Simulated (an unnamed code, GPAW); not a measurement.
BaTiO3 (P4mm):

```
Ba Ti O
1.0
     3.99980    0.00000    0.00000
     0.00000    3.99980    0.00000
     0.00000    0.00000    4.01800
Ba Ti O
1 1 3
Direct
  0.00000 0.00000 0.00000
  0.50000 0.50000 0.49000
  0.00000 0.50000 0.51700
  0.50000 0.00000 0.51700
  0.50000 0.50000 0.01900
```

Task: How large are the leading components of χ(2) far below the gap, by density functional theory with LDA and PBE, without spin-orbit coupling?

Result: By program:

| component | GPAW, LDA, without local fields, mesh 6×6×6 (pm/V) | unnamed code, PBE, with local fields (pm/V) |
| --- | --- | --- |
| xxz | 0.3 | 18.1 |
| yyz | - | 18.1 |
| zxx | 9.8 | - |
| zzz | 39.3 | 43.6 |

Sizes are given without sign; a dash marks a component that a run didn't give. The space group P4mm has no centre of inversion. Far below the gap xxz and zxx should agree (Kleinman symmetry); where they don't, the sum isn't converged. The columns differ in physics, since local fields as a rule lower χ(2), and sums over mesh points converge slowly, so differences of tens of per cent are common.

Wall times in the study that this comes from, which may hold more runs than are used here (BaTiO3, 5 atoms), on shared hosts:

| program | run | level | k-mesh | cutoff | hardware | wall time |
| --- | --- | --- | --- | --- | --- | --- |
| unnamed code | SCF and bands | PBE | 6×6×6 | 420 eV | 4 threads of Intel Xeon Platinum 8559C (Emerald Rapids) | 2.2 s |
| unnamed code | dielectric response | PBE | 6×6×6 | 420 eV | 4 threads of Intel Xeon Platinum 8559C (Emerald Rapids) | 71 s |

Each time is that of one step. Some steps read the files of earlier runs, which need not all be listed here.

[Logs are printed without paths, hosts, clocks, repeated set-up lines and the standing remarks that a program may print on its own settings, such as how far it seeks lower states.]
